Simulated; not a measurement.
# Lattice dynamics of Ru (P6_3/mmc, 2 atoms in the cell)

How does Ru (P6_3/mmc, 2 atoms in the cell) vibrate, and is this structure a minimum?

Program: an electronic-structure code. Level of theory: DFT PBEsol, scalar-relativistic, plane waves, PAW; PAW set soft_1. Results are calculated unless marked as measured.

## (1) The starting structure

Symmetry: P6_3/mmc, No. 194, hexagonal system. Conventional cell: a = 2.706 Å, b = 2.706 Å, c = 4.282 Å, α = 90.00°, β = 90.00°, γ = 120.00°. Ru has 12 Ru at 2.65 to 2.71 Å nearest.

Structure file:

```cif
data_structure
_symmetry_space_group_name_H-M 'P 1'
_symmetry_Int_Tables_number 1
_cell_length_a 2.7058
_cell_length_b 2.7058
_cell_length_c 4.2819
_cell_angle_alpha 90.000
_cell_angle_beta 90.000
_cell_angle_gamma 120.000
_cell_volume 27.15
loop_
_atom_site_label
_atom_site_type_symbol
_atom_site_fract_x
_atom_site_fract_y
_atom_site_fract_z
_atom_site_occupancy
Ru1 Ru 0.33333 0.66667 0.25000 1
Ru2 Ru 0.66667 0.33333 0.75000 1
```

## (2) Bringing the structure to rest

Harmonic phonons are second derivatives at a point where the forces vanish, and they are wanted at zero stress, so atoms and cell are relaxed first.

File input.yaml:

```yaml
crystal:
  lattice:
    - [2.7058, 0.0, 0.0]
    - [-1.3529, 2.3432915376, 0.0]
    - [0.0, 0.0, 4.2819]
  atoms:
    - { symbol: Ru, position: [0.3333333333, 0.6666666667, 0.25] }
    - { symbol: Ru, position: [0.6666666667, 0.3333333333, 0.75] }
kpoints:
  mp_grid: { grid: [21, 21, 12] }
hamiltonian:
  xc: pbesol
  pseudopotentials: { kind: paw, paw: { folder: soft_1 }, xc_functional: pbe }
scf:
  occupations: { method: gaussian, width: 0.1 }
output:
  forces: true
  stress: true
  eigenvalues: true
relax:
  adjacent_minimum: "off"
  f_tol: 0.005
  max_steps: 80
  cell: { stress_tol: 0.05 }
```

The run is started by

```
> dft run input.yaml --threads 4 --pin off --max-ram 15360MiB --backend cpu --events-out ev --progress --plain --runs-dir out
```

Numbers of over 12 decimals in the logs are rounded to 6 here.

What it wrote:

```text
Engine: dft, aarch64-unknown-linux-gnu
Pseudopotentials: kind: paw
Pseudopotential: Ru, paw, valence charge 16, recommended cutoff 420 eV (normal), soft_1/Ru.paw
Functional definition: PBEsol
  exchange = pbesol_x
  correlation = pbesol_c
Crystal: 2 atoms, lattice volume = 27.149 Å³
Basis set: ecut = 420 eV, 537 PW (Γ), exchange–correlation on 40×40×60 points (8 copies of the dense FFT grid, shifted against one another)
Bands: 20, of which v1, the nominal top of the filled ones, is band 16 counted from 1 (15 counted from 0)
Symmetry: 24 space group operations
Space group: P63/mmc (ITA 194), of the structure as read, at distance tolerance 3.0e-5 Å
k-points: 336 of 5292
Non-local potential: Ru, projectors of the file, l = 0: 3, l = 1: 2, l = 2: 2, l = 3: 1
PAW form: soft (Blöchl's): semilocal exchange-correlation on the pseudo side does not see the compensation charge
PAW frozen core: Ru, regenerated for the run's functional, and the local potential with it (the file was generated under x = pbe(κ = 0.804, μ = 0.219515), c = pbe(β = 0.066725))
PAW one-centre angular grid: Ru, 590 points (default); XC on 64 Gauss nodes
Initial density: superposition of atomic densities (chi_scale 0.1, normalization cell)
Initial wavefunctions: pseudopotential atomic-orbital guess
Functional: x = pbesol(κ = 0.804, μ = 0.123457), c = pbesol(β = 0.046)
SCF iter   1: F=—  HF=-11634.583914 eV  |F-HF|=—  |Δ(HF+E_count)|=         —  Δρ=1.31e-1  dr2=4.48e0  ethr=3.10e-3  ⟨swp⟩=5.0  Hψ=26235  notcnv=0
preconditioner: auto → none  [metal: Δε(μ)=0.006 eV  Ē_g=6.224 eV  σ=0.100 eV  W_gap=0.03  n_scr=8 (ndim 8)  ℏωp=28.5 eV  f_vac=0.000  D(μ)=1.64/eV (n_scr^D=22)  sad-step TF]
SCF iter   2: F=—  HF=-11633.499753 eV  |F-HF|=—  |Δ(HF+E_count)|=    1.08e0  Δρ=7.01e-2  dr2=1.27e0  ethr=3.10e-3  ⟨swp⟩=2.3  Hψ=13566  notcnv=0  defer=71
SCF iter   3: F=—  HF=-11633.086301 eV  |F-HF|=—  |Δ(HF+E_count)|=   4.13e-1  Δρ=4.01e-3  dr2=1.64e-3  ethr=3.10e-3  ⟨swp⟩=2.0  Hψ=10555  notcnv=0  defer=71
SCF iter   4: F=—  HF=-11633.087887 eV  |F-HF|=—  |Δ(HF+E_count)|=   1.59e-3  Δρ=3.25e-4  dr2=6.31e-6  ethr=5.13e-6  ⟨swp⟩=2.4  Hψ=15015  notcnv=0  defer=68
SCF iter   5: F=—  HF=-11633.087887 eV  |F-HF|=—  |Δ(HF+E_count)|=   7.62e-7  Δρ=1.60e-4  dr2=4.73e-6  ethr=1.97e-8  ⟨swp⟩=2.0  Hψ=12098  notcnv=0  defer=68
SCF iter   6: F=—  HF=-11633.087885 eV  |F-HF|=—  |Δ(HF+E_count)|=   1.61e-6  Δρ=2.77e-5  dr2=1.12e-7  ethr=1.48e-8  ⟨swp⟩=2.9  Hψ=12046  notcnv=0  defer=68
SCF iter   7: F=-11633.087885 eV  HF=-11633.087885 eV  |F-HF|=7.06e-10  |Δ(HF+E_count)|=   4.53e-8  Δρ=3.45e-6  dr2=1.96e-9  ethr=3.13e-10  ⟨swp⟩=5.1  Hψ=22857  notcnv=0
SCF 1 converged in 7 iterations: F = -11633.087885 eV  dr2 = 1.96e-9
  greatest PAW one-centre occupation: 1.000 electrons in one spin orbital (limit 2), on the Ru atom at site 1 (counted from 0), in its partial waves of l = 0
relax step   1: F+E_penalty+E_count = -11633.08788494 eV  Δ(F+E_penalty+E_count) = +0.000e0 eV  max|allowed force component| = 5.089e-17 eV/Å  Δτ_max = 0.0000 Å  P = -6.280 GPa  Ω = 27.149 Å³  (7 SCF iters, dr2 threshold 1.00e-7 eV, accepted)
Crystal: 2 atoms, lattice volume = 26.086 Å³
Initial density: handed on by an earlier stage of this run
Initial wavefunctions: those handed on with the density
iter 1 solved again at ethr=6.44e-6 eV; its pass at ethr=3.10e-3 eV (dr2=2.06e-3 eV) is discarded
SCF iter   1: F=—  HF=-11633.086645 eV  |F-HF|=—  |Δ(HF+E_count)|=         —  Δρ=3.13e-3  dr2=1.61e-3  ethr=6.44e-6  ⟨swp⟩=1.0  Hψ=34864  notcnv=0
preconditioner: auto → none  [metal: Δε(μ)=0.003 eV  Ē_g=6.169 eV  σ=0.100 eV  W_gap=0.01  n_scr=8 (ndim 8)  ℏωp=29.1 eV  f_vac=0.000  D(μ)=1.68/eV (n_scr^D=22)]
SCF iter   2: F=—  HF=-11633.086423 eV  |F-HF|=—  |Δ(HF+E_count)|=   2.22e-4  Δρ=1.36e-3  dr2=1.67e-4  ethr=5.04e-6  ⟨swp⟩=2.0  Hψ=9026  notcnv=0
SCF iter   3: F=—  HF=-11633.086439 eV  |F-HF|=—  |Δ(HF+E_count)|=   1.64e-5  Δρ=3.01e-4  dr2=1.01e-5  ethr=5.21e-7  ⟨swp⟩=1.0  Hψ=6720  notcnv=0
iter 4 did not close the SCF: its close was put off for the readings that it lacked (scf_convergence_deferred on its scf_iter line)
SCF iter   4: F=-11633.086442 eV  HF=-11633.086442 eV  |F-HF|=2.26e-8  |Δ(HF+E_count)|=   2.88e-6  Δρ=2.78e-5  dr2=3.84e-8  ethr=3.17e-8  ⟨swp⟩=2.3  Hψ=10411  notcnv=0
iter 5 did not close the SCF: its close was put off for the readings that it lacked (scf_convergence_deferred on its scf_iter line)
SCF iter   5: F=-11633.086442 eV  HF=-11633.086442 eV  |F-HF|=1.93e-10  |Δ(HF+E_count)|=   4.77e-8  Δρ=1.44e-6  dr2=3.47e-10  ethr=1.20e-10  ⟨swp⟩=2.5  Hψ=12008  notcnv=0
SCF iter   6: F=-11633.086442 eV  HF=-11633.086442 eV  |F-HF|=1.82e-12  |Δ(HF+E_count)|=  1.11e-10  Δρ=2.46e-7  dr2=8.09e-12  ethr=1.08e-12  ⟨swp⟩=1.0  Hψ=19193  notcnv=0
SCF 2 converged in 6 iterations: F = -11633.086442 eV  dr2 = 8.09e-12
relax step   2: F+E_penalty+E_count = -11633.08644215 eV  Δ(F+E_penalty+E_count) = +1.443e-3 eV  max|allowed force component| = 1.087e-16 eV/Å  Δτ_max = 0.0000 Å  P = +7.802 GPa  Ω = 26.086 Å³  energy of the carried Pulay correction = +1.655e-3 eV  (6 SCF iters, dr2 threshold 2.00e-7 eV, rejected (line search))
Crystal: 2 atoms, lattice volume = 26.677 Å³
iter 1 solved again at ethr=1.43e-6 eV; its pass at ethr=3.10e-3 eV (dr2=4.59e-4 eV) is discarded
SCF iter   1: F=—  HF=-11633.098895 eV  |F-HF|=—  |Δ(HF+E_count)|=         —  Δρ=1.72e-3  dr2=4.98e-4  ethr=1.43e-6  ⟨swp⟩=1.1  Hψ=34559  notcnv=0
preconditioner: auto → none  [metal: Δε(μ)=0.002 eV  Ē_g=5.983 eV  σ=0.100 eV  W_gap=0.01  n_scr=8 (ndim 8)  ℏωp=28.8 eV  f_vac=0.000  D(μ)=1.73/eV (n_scr^D=22)]
SCF iter   2: F=—  HF=-11633.098834 eV  |F-HF|=—  |Δ(HF+E_count)|=   6.04e-5  Δρ=7.62e-4  dr2=5.37e-5  ethr=1.43e-6  ⟨swp⟩=2.0  Hψ=9097  notcnv=0
SCF iter   3: F=—  HF=-11633.098831 eV  |F-HF|=—  |Δ(HF+E_count)|=   3.31e-6  Δρ=1.65e-4  dr2=3.36e-6  ethr=1.68e-7  ⟨swp⟩=1.0  Hψ=6720  notcnv=0
SCF iter   4: F=—  HF=-11633.098832 eV  |F-HF|=—  |Δ(HF+E_count)|=   7.12e-7  Δρ=1.60e-5  dr2=1.29e-8  ethr=1.05e-8  ⟨swp⟩=2.1  Hψ=9509  notcnv=0
SCF iter   5: F=—  HF=-11633.098832 eV  |F-HF|=—  |Δ(HF+E_count)|=   1.59e-8  Δρ=7.14e-7  dr2=8.85e-11  ethr=4.03e-11  ⟨swp⟩=2.7  Hψ=12689  notcnv=0
SCF iter   6: F=-11633.098832 eV  HF=-11633.098832 eV  |F-HF|=3.64e-12  |Δ(HF+E_count)|=  1.82e-11  Δρ=1.44e-7  dr2=2.40e-12  ethr=1.00e-12  ⟨swp⟩=5.7  Hψ=28776  notcnv=0
SCF 3 converged in 6 iterations: F = -11633.098832 eV  dr2 = 2.40e-12
relax step   3: F+E_penalty+E_count = -11633.09883158 eV  Δ(F+E_penalty+E_count) = -1.095e-2 eV  max|allowed force component| = 2.082e-17 eV/Å  Δτ_max = 0.0000 Å  P = -0.415 GPa  Ω = 26.677 Å³  energy of the carried Pulay correction = +7.243e-4 eV  (6 SCF iters, accepted)
[...]
relax step   4: F+E_penalty+E_count = -11633.09892604 eV  Δ(F+E_penalty+E_count) = -9.446e-5 eV  max|allowed force component| = 3.701e-17 eV/Å  Δτ_max = 0.0000 Å  P = +0.017 GPa  Ω = 26.645 Å³  energy of the carried Pulay correction = +7.746e-4 eV  (6 SCF iters, dr2 threshold 2.00e-7 eV, accepted)
Basis set: ecut = 420 eV, 537 PW (Γ), exchange–correlation on 36×36×60 points (8 copies of the dense FFT grid, shifted against one another)
Initial wavefunctions: pseudopotential atomic-orbital guess (no wavefunctions were taken with the density)
iter 1 solved again at ethr=1.66e-8 eV; its pass at ethr=3.10e-3 eV (dr2=5.30e-6 eV) is discarded
SCF iter   1: F=—  HF=-11633.098216 eV  |F-HF|=—  |Δ(HF+E_count)|=         —  Δρ=3.36e-5  dr2=3.15e-8  ethr=1.66e-8  ⟨swp⟩=3.6  Hψ=48173  notcnv=0
preconditioner: auto → none  [metal: Δε(μ)=0.002 eV  Ē_g=5.995 eV  σ=0.100 eV  W_gap=0.01  n_scr=8 (ndim 8)  ℏωp=28.8 eV  f_vac=0.000  D(μ)=1.73/eV (n_scr^D=22)]
SCF iter   2: F=—  HF=-11633.098206 eV  |F-HF|=—  |Δ(HF+E_count)|=   1.03e-5  Δρ=1.64e-5  dr2=5.77e-9  ethr=9.84e-11  ⟨swp⟩=2.5  Hψ=12124  notcnv=0
SCF iter   3: F=—  HF=-11633.098206 eV  |F-HF|=—  |Δ(HF+E_count)|=   2.18e-8  Δρ=2.15e-6  dr2=2.20e-10  ethr=1.80e-11  ⟨swp⟩=3.0  Hψ=10945  notcnv=0
iter 4 did not close the SCF: its close was put off for the readings that it lacked (scf_convergence_deferred on its scf_iter line)
SCF iter   4: F=-11633.098206 eV  HF=-11633.098206 eV  |F-HF|=0.00e0  |Δ(HF+E_count)|=  3.51e-10  Δρ=1.43e-7  dr2=9.92e-13  ethr=1.00e-12  ⟨swp⟩=2.5  Hψ=11263  notcnv=0
iter 5 did not close the SCF: its close was put off for the readings that it lacked (scf_convergence_deferred on its scf_iter line)
SCF iter   5: F=-11633.098206 eV  HF=-11633.098206 eV  |F-HF|=0.00e0  |Δ(HF+E_count)|=    0.00e0  Δρ=3.10e-8  dr2=1.60e-13  ethr=1.00e-12  ⟨swp⟩=1.0  Hψ=6720  notcnv=0
iter 6 did not close the SCF: its close was put off for the readings that it lacked (scf_convergence_deferred on its scf_iter line)
SCF iter   6: F=-11633.098206 eV  HF=-11633.098206 eV  |F-HF|=3.64e-12  |Δ(HF+E_count)|=  1.82e-12  Δρ=6.19e-9  dr2=2.96e-15  ethr=1.00e-12  ⟨swp⟩=1.0  Hψ=6720  notcnv=0
iter 7 did not close the SCF: its close was put off for the readings that it lacked (scf_convergence_deferred on its scf_iter line)
SCF iter   7: F=-11633.098206 eV  HF=-11633.098206 eV  |F-HF|=0.00e0  |Δ(HF+E_count)|=  3.64e-12  Δρ=1.77e-9  dr2=4.19e-16  ethr=1.00e-12  ⟨swp⟩=1.0  Hψ=6720  notcnv=0
SCF iter   8: F=-11633.098206 eV  HF=-11633.098206 eV  |F-HF|=3.64e-12  |Δ(HF+E_count)|=  7.28e-12  Δρ=1.85e-10  dr2=2.72e-18  ethr=1.00e-12  ⟨swp⟩=1.9  Hψ=16141  notcnv=0
SCF 5 converged in 8 iterations: F = -11633.098206 eV  dr2 = 2.72e-18
relax step   5: F+E_penalty+E_count = -11633.09820614 eV  Δ(F+E_penalty+E_count) = +7.199e-4 eV  max|allowed force component| = 3.469e-17 eV/Å  Δτ_max = 0.0000 Å  P = -0.006 GPa  Ω = 26.645 Å³  stress off target by 8.25e-3 GPa  SCF on the basis re-selected at this cell (its energy is not comparable with the rows above)  (8 SCF iters)
basis re-selected at this cell: Δ(F+E_penalty+E_count) = +7.199e-4 eV, ΔP = -0.022 GPa vs the last step (what re-selecting the basis moved, of the pressure what is left beyond the Pulay correction that the steps carried, after the strain that the cell walked since its last selection, with what the two solves' SCF thresholds leave and, on support functions, any second-order correction that the steps lacked; it is no measure of the basis error at this ecutwfc). The dense FFT grid was sized anew with the basis: this SCF ran on 18×18×30 points, the steps before it on 20×20×30, so part of this shift can come from that change (see relax.cell in the input reference). [rest of the remark cut]
SCF converged after 8 iterations
Free energy (F): -11633.098206 eV
Harris-Foulkes:  -11633.098206 eV  (|F-HF|=3.64e-12)
Internal energy: -11633.089548 eV  (E = F + TS)
E sigma→0 (E₀):  -11633.093877 eV
Entropy (-TS):   -0.008658 eV (-4.329 meV/atom)
Fermi energy:    23.735533 eV
--- Per-component energies (eV) ---
  E_band       = -100.833094
  E_kinetic    = 921.615018
  E_local      = -2501.132396  (includes V_loc(G=0)·N_el)
  E_nonlocal   = 828.463487
  E_hartree    = 826.769233
  E_xc         = -338.989490
  E_vxc        = -430.099894  (∫ρ·V_xc dr)
  E_paw        = -6879.973283  (= ΣΔE_a)
  E_vpaw       = -573.218949  (= ΣTr[D̂ρ^β])
  E_aug_tail   = 0.001174  (compensation charges beyond the density's cutoff)
  E_ewald      = -4490.349884
  E_core_change = 0.506593  (= ΣΔE_core)
  E_smearing   = -0.008658  (= −TS)
  E_closure    = 0.000000  (closes the sum)
  Σ components = -11633.098206   (vs F -11633.098206, Δ=0.00e0)
--- Forces (eV/Å), atoms counted from 1 ---
  atom   1  Ru    -0.00000000     0.00000000     0.00000000
  atom   2  Ru    -0.00000000    -0.00000000     0.00000000
  max |Σ_I F_I| component: 9.25e-18 eV/Å
--- Stress (GPa, compression-positive) ---
       -0.004766      -0.000000       0.000000
       -0.000000      -0.004766      -0.000000
        0.000000      -0.000000      -0.008251
  P = ⅓ Tr σ = -0.0059 GPa (-0.059 kbar)
--- Band table (eV; the first three rows and the last of 336) ---
  k-point 0: bands = [... 12 lower, 21.2457, 21.7504, 21.7504, 22.2724, 22.2724, 24.9525, 24.9525, 25.0040]
  k-point 1: bands = [... 12 lower, 21.2045, 21.7010, 21.7010, 22.3897, 22.3897, 24.7339, 24.9594, 24.9594]
  k-point 2: bands = [... 12 lower, 21.0903, 21.5669, 21.5669, 22.6848, 22.6848, 24.0386, 24.9637, 24.9637]
  k-point 335: bands = [... 12 lower, 20.9252, 20.9252, 22.4999, 22.4999, 24.9907, 24.9907, 32.2899, 32.2899]
--- Relaxed structure (4 steps of the walk, 3 accepted, 1 SCFs on fresh bases) ---
  F+E_penalty+E_count = -11633.09820614 eV   max|allowed force component| = 3.469e-17 eV/Å   (the final SCF, on the basis selected at the relaxed cell)
  cell:  # Å, volume = 26.6447 Å³
    - [2.691169, 0, 0.0]
    - [-1.345585, 2.330621, -5.764542393166739e-19]
    - [0.0, -1.0533556613613777e-18, 4.248127]
  atoms:
    - { symbol: Ru, position: [0.333333, 0.666667, 0.25] }
    - { symbol: Ru, position: [0.666667, 0.333333, 0.75] }
```

Run time: 11 s. Hardware: 4 threads of Arm Neoverse V2, shared host; peak memory 0.45 GiB; 43 s of CPU time.

The steps of the relaxation:

```
step  energy less that of the first step (eV)  largest force component (eV/Å)  pressure (GPa)  volume (Å³)
   1                                   0.0000                          0.0000           -6.28        27.15
   2                                   0.0014                          0.0000            7.80        26.09
   3                                  -0.0109                          0.0000           -0.42        26.68
   4                                  -0.0110                          0.0000            0.02        26.64
  5*                                  -0.0103                          0.0000           -0.01        26.64
```

Relaxation steps marked * repeat the geometry before them on a plane-wave basis chosen anew for their cell, so energy and pressure can jump there. Relaxation step 2 was tried and not accepted.

The run keeps the 24 symmetry operations that it works with, so distortions that break them were not tested.

```
conventional cell, symmetrised  before  after  change
                         a (Å)   2.706  2.691  -0.5 %
                         b (Å)   2.706  2.691  -0.5 %
                         c (Å)   4.282  4.248  -0.8 %
              volume (Å³/atom)   13.57  13.32  -1.9 %
```

The relaxed structure:

```xyz
2
Lattice="2.6912 0.0000 0.0000 -1.3456 2.3306 0.0000 0.0000 0.0000 4.2481" Properties=species:S:1:pos:R:3 pbc="T T T"
Ru    0.0000    1.5537    1.0620
Ru    1.3456    0.7769    3.1861
```

This step gave:

```
pressure          : -0.005928 GPa
volume per atom   : 13.32 Å³
gap on the k-mesh : 0 eV
```

In this step the volume went from 13.57 to 13.32 Å³/atom.

## (3) Tight relaxation

Phonons need a cell at rest on their own settings, so the relaxation is repeated with tight tolerances on forces and stress, using the mesh and the filling of the phonon run that follows.

input.yaml, the sections that differ from step 2:

```yaml
crystal:
  lattice:
    - [2.6911690491, 0.0, 0.0]
    - [-1.3455845246, 2.3306207624, 0.0]
    - [0.0, 0.0, 4.2481266197]
  atoms:
    - { symbol: Ru, position: [0.3333333333, 0.6666666667, 0.25] }
    - { symbol: Ru, position: [0.6666666667, 0.3333333333, 0.75] }
scf:
  occupations: { method: methfessel_paxton, width: 0.2 }
relax:
  adjacent_minimum: "off"
  f_tol: 0.001
  max_steps: 60
  cell: { stress_tol: 0.01 }
# kpoints, hamiltonian, output: as in step 2
```

What it wrote:

```text
[...]
Crystal: 2 atoms, lattice volume = 26.645 Å³
Basis set: ecut = 420 eV, 537 PW (Γ), exchange–correlation on 36×36×60 points (8 copies of the dense FFT grid, shifted against one another)
Bands: 20, of which v1, the nominal top of the filled ones, is band 16 counted from 1 (15 counted from 0)
Symmetry: 24 space group operations
[...]
k-points: 336 of 5292
[...]
k-point 335: bands = [... 12 lower, 20.9272, 20.9272, 22.5023, 22.5023, 24.9933, 24.9933, 32.2929, 32.2929]
--- Relaxed structure (3 steps of the walk, 3 accepted, 1 SCFs on fresh bases) ---
[...]
cell:  # Å, volume = 26.6422 Å³
    - [2.691193, 2.8867701363193824e-11, 0.0]
    - [-1.345596, 2.330641, 0.0]
    - [0.0, 0.0, 4.247657]
  atoms:
    - { symbol: Ru, position: [0.333333, 0.666667, 0.25] }
    - { symbol: Ru, position: [0.666667, 0.333333, 0.750000] }
[key lines of the parts left out:]
SCF converged after 4 iterations
Free energy (F): -11633.094392 eV
Fermi energy:    23.739073 eV
P = ⅓ Tr σ = -0.0005 GPa (-0.005 kbar)
```

The job ended after 7.8 s (4 threads; peak memory 0.44 GiB; 29 s of CPU time).

Little changed from the start: no atom moved by 0.005 Å and no cell edge by 0.1 %.

Numbers from this step:

* pressure: -5.33e-4 GPa

The forces vanish by symmetry and the pressure is -0.001 GPa, within the tolerances set. The cell now holds 13.32 Å³/atom.

(Continued in part 2 of 2.)

[Logs are printed without paths, hosts, clocks, repeated set-up lines and the standing remarks that a program may print on its own settings, such as how far it seeks lower states.]

[Hosts, paths, dates, database ids (printed as entryN), source tags and the programs' standing remarks are cut or masked in the printed files.]
